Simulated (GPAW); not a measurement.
## AgCl (Chlorargyrite): optical spectrum from first principles

Wanted: where AgCl (Chlorargyrite) starts to absorb, how strongly, and its refractive index. The cell comes from an older database entry, whose edges can differ from later determinations, mostly by under a per cent.

Main program and level: GPAW 26.7.0; DFT, PBE, plane-wave PAW (GPAW data sets), scalar-relativistic, RPA, optical limit.

Most raw output is cut from this account.

The database entry behind the starting cell differs from later determinations by our own check (an axis about 1.4 % short against later determinations), so it need not match the best structure at ambient conditions.

## 1. Set-up

The structure is cubic, space group Fm-3m (No. 225). Conventional cell: a = 5.470 Å, b = 5.470 Å, c = 5.470 Å, α = 90.00°, β = 90.00°, γ = 90.00°. Nearest to Ag lie 6 Cl at 2.73 Å. Cl has 6 Ag at 2.73 Å nearest. Farther neighbours and most contacts between anions are not listed.

## 2. Ground state

The self-consistent density comes first; it also tells whether there is a gap, which decides the occupations and the need for a Drude term.

This step: DFT, PBE, plane-wave PAW (GPAW data sets), scalar-relativistic, ground state (GPAW 26.7.0).

gs.py reads:

```python
from ase import Atoms
from ase.dft.bandgap import bandgap
from gpaw import GPAW, PW, FermiDirac

atoms = Atoms(['Ag', 'Cl'],
              cell=[[0.000000000000, 2.735000000000, 2.735000000000],
                    [2.735000000000, 0.000000000000, 2.735000000000],
                    [2.735000000000, 2.735000000000, 0.000000000000]],
              scaled_positions=[[0.000000000000, 0.000000000000, 0.000000000000],
                                [0.500000000000, 0.500000000000, 0.500000000000]],
              pbc=[True, True, True])
atoms.calc = GPAW(mode=PW(500), xc='PBE', kpts={'size': (7, 7, 7), 'gamma': True},
                  occupations=FermiDirac(0.05), maxiter=150, txt='gs.txt')
print('energy (eV)', atoms.get_potential_energy())
print('Fermi level (eV)', atoms.calc.get_fermi_level())
print('valence electrons', atoms.calc.get_number_of_electrons())
print('gap (eV)', bandgap(atoms.calc, output=None)[0])
print('direct gap (eV)', bandgap(atoms.calc, direct=True, output=None)[0])
atoms.calc.write('gs.gpw')
```

Command:

```console
> OMP_NUM_THREADS=1 python gs.py
```

Elapsed: 4.8 s, on 1 thread of Arm Neoverse V2, shared host; peak memory 0.13 GiB.

Read-outs, printed or worked out from the files:

```
energy                 : -5.455 eV
Fermi energy           : 5.074 eV
gap on the k-mesh      : 0.9650 eV
direct gap on the mesh : 3.373 eV
electrons              : 24
```

There is a gap, 0.97 eV on this mesh (points off the mesh can give less), so no carriers' term is needed.

## 3. Bands for the response

The response needs many more empty bands than the density does.

This step: DFT, PBE, plane-wave PAW (GPAW data sets), scalar-relativistic, bands at fixed density (GPAW 26.7.0).

nscf.py reads:

```python
from ase.dft.bandgap import bandgap
from gpaw import GPAW, FermiDirac

calc = GPAW('gs.gpw').fixed_density(kpts={'size': (11, 11, 11), 'gamma': True}, nbands=39, convergence={'bands': 33},
                                    occupations=FermiDirac(0.001), txt='nscf.txt')
print('gap (eV)', bandgap(calc, output=None)[0])
print('direct gap (eV)', bandgap(calc, direct=True, output=None)[0])
print('top band over the Fermi level (eV)', min(calc.get_eigenvalues(kpt=k)[32] for k in range(len(calc.get_ibz_k_points()))) - calc.get_fermi_level())
calc.write('full.gpw', mode='all')
```

Command:

```console
> OMP_NUM_THREADS=1 python nscf.py
```

Wall time 33 s (1 thread); peak memory 0.19 GiB.

Numbers from this step:

| Property | Result |
| --- | --- |
| gap on the k-mesh | 0.9162 eV |
| direct gap on the mesh | 3.224 eV |

## 4. Dielectric function, RPA

Local fields let the induced charge screen the field inside the cell, which as a rule lowers ε, most along directions where the density is uneven.

This step: DFT, PBE, plane-wave PAW (GPAW data sets), scalar-relativistic, RPA, optical limit (GPAW 26.7.0).

df.py reads:

```python
from gpaw.response.df import DielectricFunction

df = DielectricFunction('full.gpw', frequencies={'type': 'nonlinear', 'domega0': 0.03, 'omega2': 8},
                        ecut=50,
                        eta=0.15,
                        nbands=33,
                        txt='df.txt')
for direction in ['x']:
    df.get_dielectric_function(xc='RPA', direction=direction, filename=f'df_{direction}.csv')
```

Command:

```console
> OMP_NUM_THREADS=1 python df.py
```

It took 5.9 s on 1 thread; peak memory 0.24 GiB.

Read-outs, printed or worked out from the files:

| Quantity | Value |
| --- | --- |
| electronic dielectric constant ε∞, mean over x, y and z (by symmetry where fewer were run) | 4.903 |
| main peak of Im epsilon, first axis | 4.742 eV |

Some rows of df_x.csv (energy; Re and Im without local fields; Re and Im with them):

```text
0.000000, 5.255858, -0.000000, 4.903154, -0.000000
0.429336, 5.279539, 0.016768, 4.926001, 0.016184
0.878195, 5.357817, 0.036353, 5.001623, 0.035164
1.347938, 5.509481, 0.062411, 5.148593, 0.060616
1.840057, 5.773711, 0.103395, 5.406035, 0.101118
2.356191, 6.246677, 0.187450, 5.871043, 0.185467
2.898142, 7.276998, 0.528576, 6.899910, 0.534095
3.467895, 7.941458, 2.453385, 7.532272, 2.525808
4.067647, 7.258920, 4.224555, 6.643651, 4.343822
4.699832, 6.094950, 7.741139, 5.359140, 7.475662
5.367152, 1.679913, 5.559380, 1.167100, 5.342171
6.072622, 3.211484, 3.985686, 2.479760, 3.604314
6.819608, 2.197493, 3.113904, 1.611484, 2.757291
7.611886, 2.897869, 3.922997, 2.169102, 3.272455
8.453705, 2.077312, 5.253996, 1.791812, 4.210396
9.349861, 0.335483, 3.967558, 0.287561, 3.153005
10.305790, -0.364740, 4.061922, 0.057570, 3.219900
11.327680, 0.154412, 2.501433, 0.147435, 1.771142
12.422601, -0.847903, 2.687647, 0.174588, 2.192664
13.598673, -0.643348, 1.397166, -0.192304, 1.458025
```

Values under the direct gap are tails of Lorentzian lines. The Im ε, E ∥ x by photon energy; read off at these points:

photon energy (eV), Im ε, E ∥ x and a bar:
```
    0.000       0.00 
    0.250       0.01 
    0.500       0.02 
    0.750       0.03 
    1.000       0.04 
    1.250       0.05 
    1.500       0.07 
    1.750       0.09 
    2.000       0.12 
    2.250       0.16 #
    2.500       0.23 #
    2.750       0.36 #
    3.000       0.77 ###
    3.250       2.00 ########
    3.500       2.75 ###########
    3.750       2.71 ###########
    4.000       4.35 #################
    4.250       4.42 #################
    4.500       5.78 #######################
    4.750       7.61 ##############################
    5.000       6.18 ########################
    5.250       6.21 ########################
    5.500       4.42 #################
    5.750       3.81 ###############
    6.000       3.36 #############
    6.250       4.03 ################
    6.387       4.52 ##################
    6.500       4.08 ################
    6.750       2.84 ###########
    7.000       2.91 ###########
    7.250       2.69 ###########
    7.500       3.25 #############
    7.750       3.24 #############
    8.000       3.50 ##############
    8.250       3.94 ################
    8.500       4.29 #################
    8.641       4.41 #################
    8.750       4.25 #################
    9.000       3.67 ##############
    9.250       3.40 #############
    9.500       3.08 ############
    9.750       2.73 ###########
   10.000       2.89 ###########
   10.165       3.44 ##############
   10.250       3.36 #############
   10.500       2.97 ############
   10.750       2.53 ##########
   11.000       2.04 ########
   11.250       1.81 #######
   11.500       1.78 #######
   11.750       1.92 ########
   12.000       2.08 ########
   12.250       2.23 #########
   12.500       2.18 #########
   12.750       1.90 #######
   13.000       1.94 ########
   13.250       1.95 ########
   13.500       1.55 ######
   13.750       1.44 ######
```

Table of Re ε, E ∥ x by photon energy:

```csv
photon energy (eV),"Re ε, E ∥ x"
0.0,4.90
0.5,4.93
1.0,5.03
1.5,5.21
2.0,5.52
2.5,6.06
3.0,7.23
3.5,7.48
4.0,7.07
4.5,6.43
5.0,3.19
5.5,1.43
6.0,2.33
6.5,1.08
7.0,1.86
7.5,2.32
8.0,2.25
8.5,1.69
9.0,0.489
9.5,0.431
10.0,0.890
10.5,-0.0780
11.0,-0.205
11.5,0.352
12.0,0.508
12.5,0.0929
13.0,0.0644
13.5,-0.292
```

Refractive index n and extinction k against photon energy:

```csv
photon energy (eV),n,k
0.0,2.21,0
0.5,2.22,0.00427
1.0,2.24,0.00915
1.5,2.28,0.0156
2.0,2.35,0.0256
2.5,2.46,0.0464
3.0,2.69,0.143
3.5,2.78,0.494
4.0,2.77,0.786
4.5,2.75,1.05
5.0,2.25,1.37
5.5,1.74,1.27
6.0,1.79,0.938
6.5,1.63,1.25
7.0,1.63,0.892
7.5,1.78,0.915
8.0,1.79,0.977
8.5,1.78,1.21
9.0,1.45,1.27
9.5,1.33,1.16
10.0,1.40,1.03
10.5,1.20,1.24
11.0,0.960,1.06
11.5,1.04,0.857
12.0,1.15,0.903
12.5,1.07,1.02
13.0,1.00,0.970
13.5,0.801,0.966
```

The Im ε, E ∥ x has structure finer than the step of the table below, so its rows give means over 0.5 eV, whole bins alone (the curve runs from 0 to 14.0 eV). Peaks (eV: height): without local fields 4.75: 7.91, 6.39: 5.07, 8.64: 5.48, 10.17: 4.52; with local fields 4.75: 7.63, 6.39: 4.52, 8.64: 4.41.

Values under the direct gap are tails of Lorentzian lines. The Im ε, E ∥ x by photon energy; means over each step:

```csv
photon energy (eV),without local fields,with local fields
0.5,0.0198,0.0191
1.0,0.0427,0.0414
1.5,0.0738,0.0718
2.0,0.125,0.122
2.5,0.241,0.240
3.0,0.933,0.951
3.5,2.48,2.56
4.0,3.77,3.87
4.5,6.07,5.98
5.0,6.78,6.51
5.5,4.97,4.77
6.0,3.91,3.56
6.5,4.29,3.84
7.0,3.20,2.82
7.5,3.71,3.11
8.0,4.49,3.55
8.5,5.31,4.23
9.0,4.70,3.77
9.5,3.90,3.07
10.0,3.93,2.97
10.5,3.63,2.96
11.0,2.63,2.08
11.5,2.72,1.82
12.0,3.10,2.08
12.5,2.55,2.12
13.0,2.09,1.93
13.5,1.53,1.62
```

The reflectivity at normal incidence, E ∥ x has structure finer than the step of the table below, so its rows give means over 0.25 eV, whole bins alone (the curve runs from 0 to 14.0 eV). Peaks (eV: height): 4.746: 31.2, 6.441: 23.7, 8.767: 24.8, 10.735: 26.5, 13.425: 24.3.

Table of reflectivity at normal incidence, E ∥ x by photon energy; means over each step:

photon energy (eV), reflectivity at normal incidence, E ∥ x (%) and a bar from the least value:
```
     0.25       14.3 
     0.50       14.4 
     0.75       14.5 
     1.00       14.7 #
     1.25       15.0 #
     1.50       15.3 ##
     1.75       15.7 ###
     2.00       16.3 ####
     2.25       17.0 #####
     2.50       17.9 #######
     2.75       19.2 #########
     3.00       21.2 #############
     3.25       22.4 ###############
     3.50       23.1 ################
     3.75       23.0 ################
     4.00       25.0 ####################
     4.25       25.4 #####################
     4.50       27.7 #########################
     4.75       30.4 ##############################
     5.00       28.1 ##########################
     5.25       28.9 ###########################
     5.50       24.4 ###################
     5.75       20.9 ############
     6.00       17.7 ######
     6.25       20.6 ############
     6.50       22.4 ###############
     6.75       16.6 ####
     7.00       15.3 ##
     7.25       14.6 #
     7.50       16.6 ####
     7.75       17.0 #####
     8.00       18.2 #######
     8.25       20.2 ###########
     8.50       22.6 ###############
     8.75       24.7 ###################
     9.00       24.0 ##################
     9.25       23.4 #################
     9.50       21.7 ##############
     9.75       20.1 ###########
    10.00       18.5 ########
    10.25       23.5 #################
    10.50       24.8 ####################
    10.75       26.0 ######################
    11.00       22.7 ################
    11.25       18.6 ########
    11.50       15.2 ##
    11.75       14.7 #
    12.00       15.5 ##
    12.25       17.8 #######
    12.50       19.7 ##########
    12.75       19.5 ##########
    13.00       19.1 #########
    13.25       21.8 ##############
    13.50       22.9 ################
    13.75       19.7 ##########
```

Optical constants at common wavelengths, from n + ik = √ε:

```csv
wavelength (nm),n,k,R (%),1/α
1550,2.23,0.007,14.5,17 µm
1064,2.25,0.011,14.9,7.7 µm
633,2.34,0.025,16.1,2.1 µm
532,2.42,0.037,17.2,1.1 µm
450,2.56,0.072,19.2,498 nm
405,2.73,0.183,21.7,176 nm
248,2.25,1.373,27.7,14 nm
```

Below the direct gap, k and the depth come from the tails of the Lorentzian lines, not from transitions.

Rows near the edge hang on the gap, which this functional as a rule makes too small, and phonon-assisted absorption is left out.

## 5. Summary of results

| Item | Value |
| --- | --- |
| electronic dielectric constant ε∞, mean over x, y and z (by symmetry where fewer were run) (RPA) | 4.90 |
| main peak of Im epsilon, first axis | 4.74 eV |

At this level (PBE, RPA) AgCl has ε∞ = 4.90 and n = 2.23 at 1550 nm, and Im ε peaks at 4.7 eV. On the mesh the gap is 0.92 eV and the least direct gap 3.22 eV, so on this mesh the band edges lie at different points. Local fields change the static value along x from 5.26 to 4.90 (-7 %). Distinct maxima of Im ε, read by a parabola through the highest points, lie at 4.74 eV (7.6), 6.39 eV (4.5), 8.61 eV (4.4) and 10.19 eV (3.5). Excitons and phonon-assisted transitions are missing; PBE gaps are as a rule too small, which pulls the onset down and ε∞ up. The sum runs over mesh points, so small or evenly spaced maxima can still be ripples of the mesh. In this version of GPAW the matrix elements of the optical limit are incomplete, which can lower ε − 1 by up to a tenth where first-row anions or d states rule, and shift it by more in d metals.

[Machine, clock and banner lines and Python warnings are left out of the logs.]

[Logs are printed without paths, hosts, clocks, repeated set-up lines and the standing remarks that a program may print on its own settings, such as how far it seeks lower states.]

[Hosts, paths, dates, database ids (printed as entryN), source tags and the programs' standing remarks are cut or masked in the printed files.]
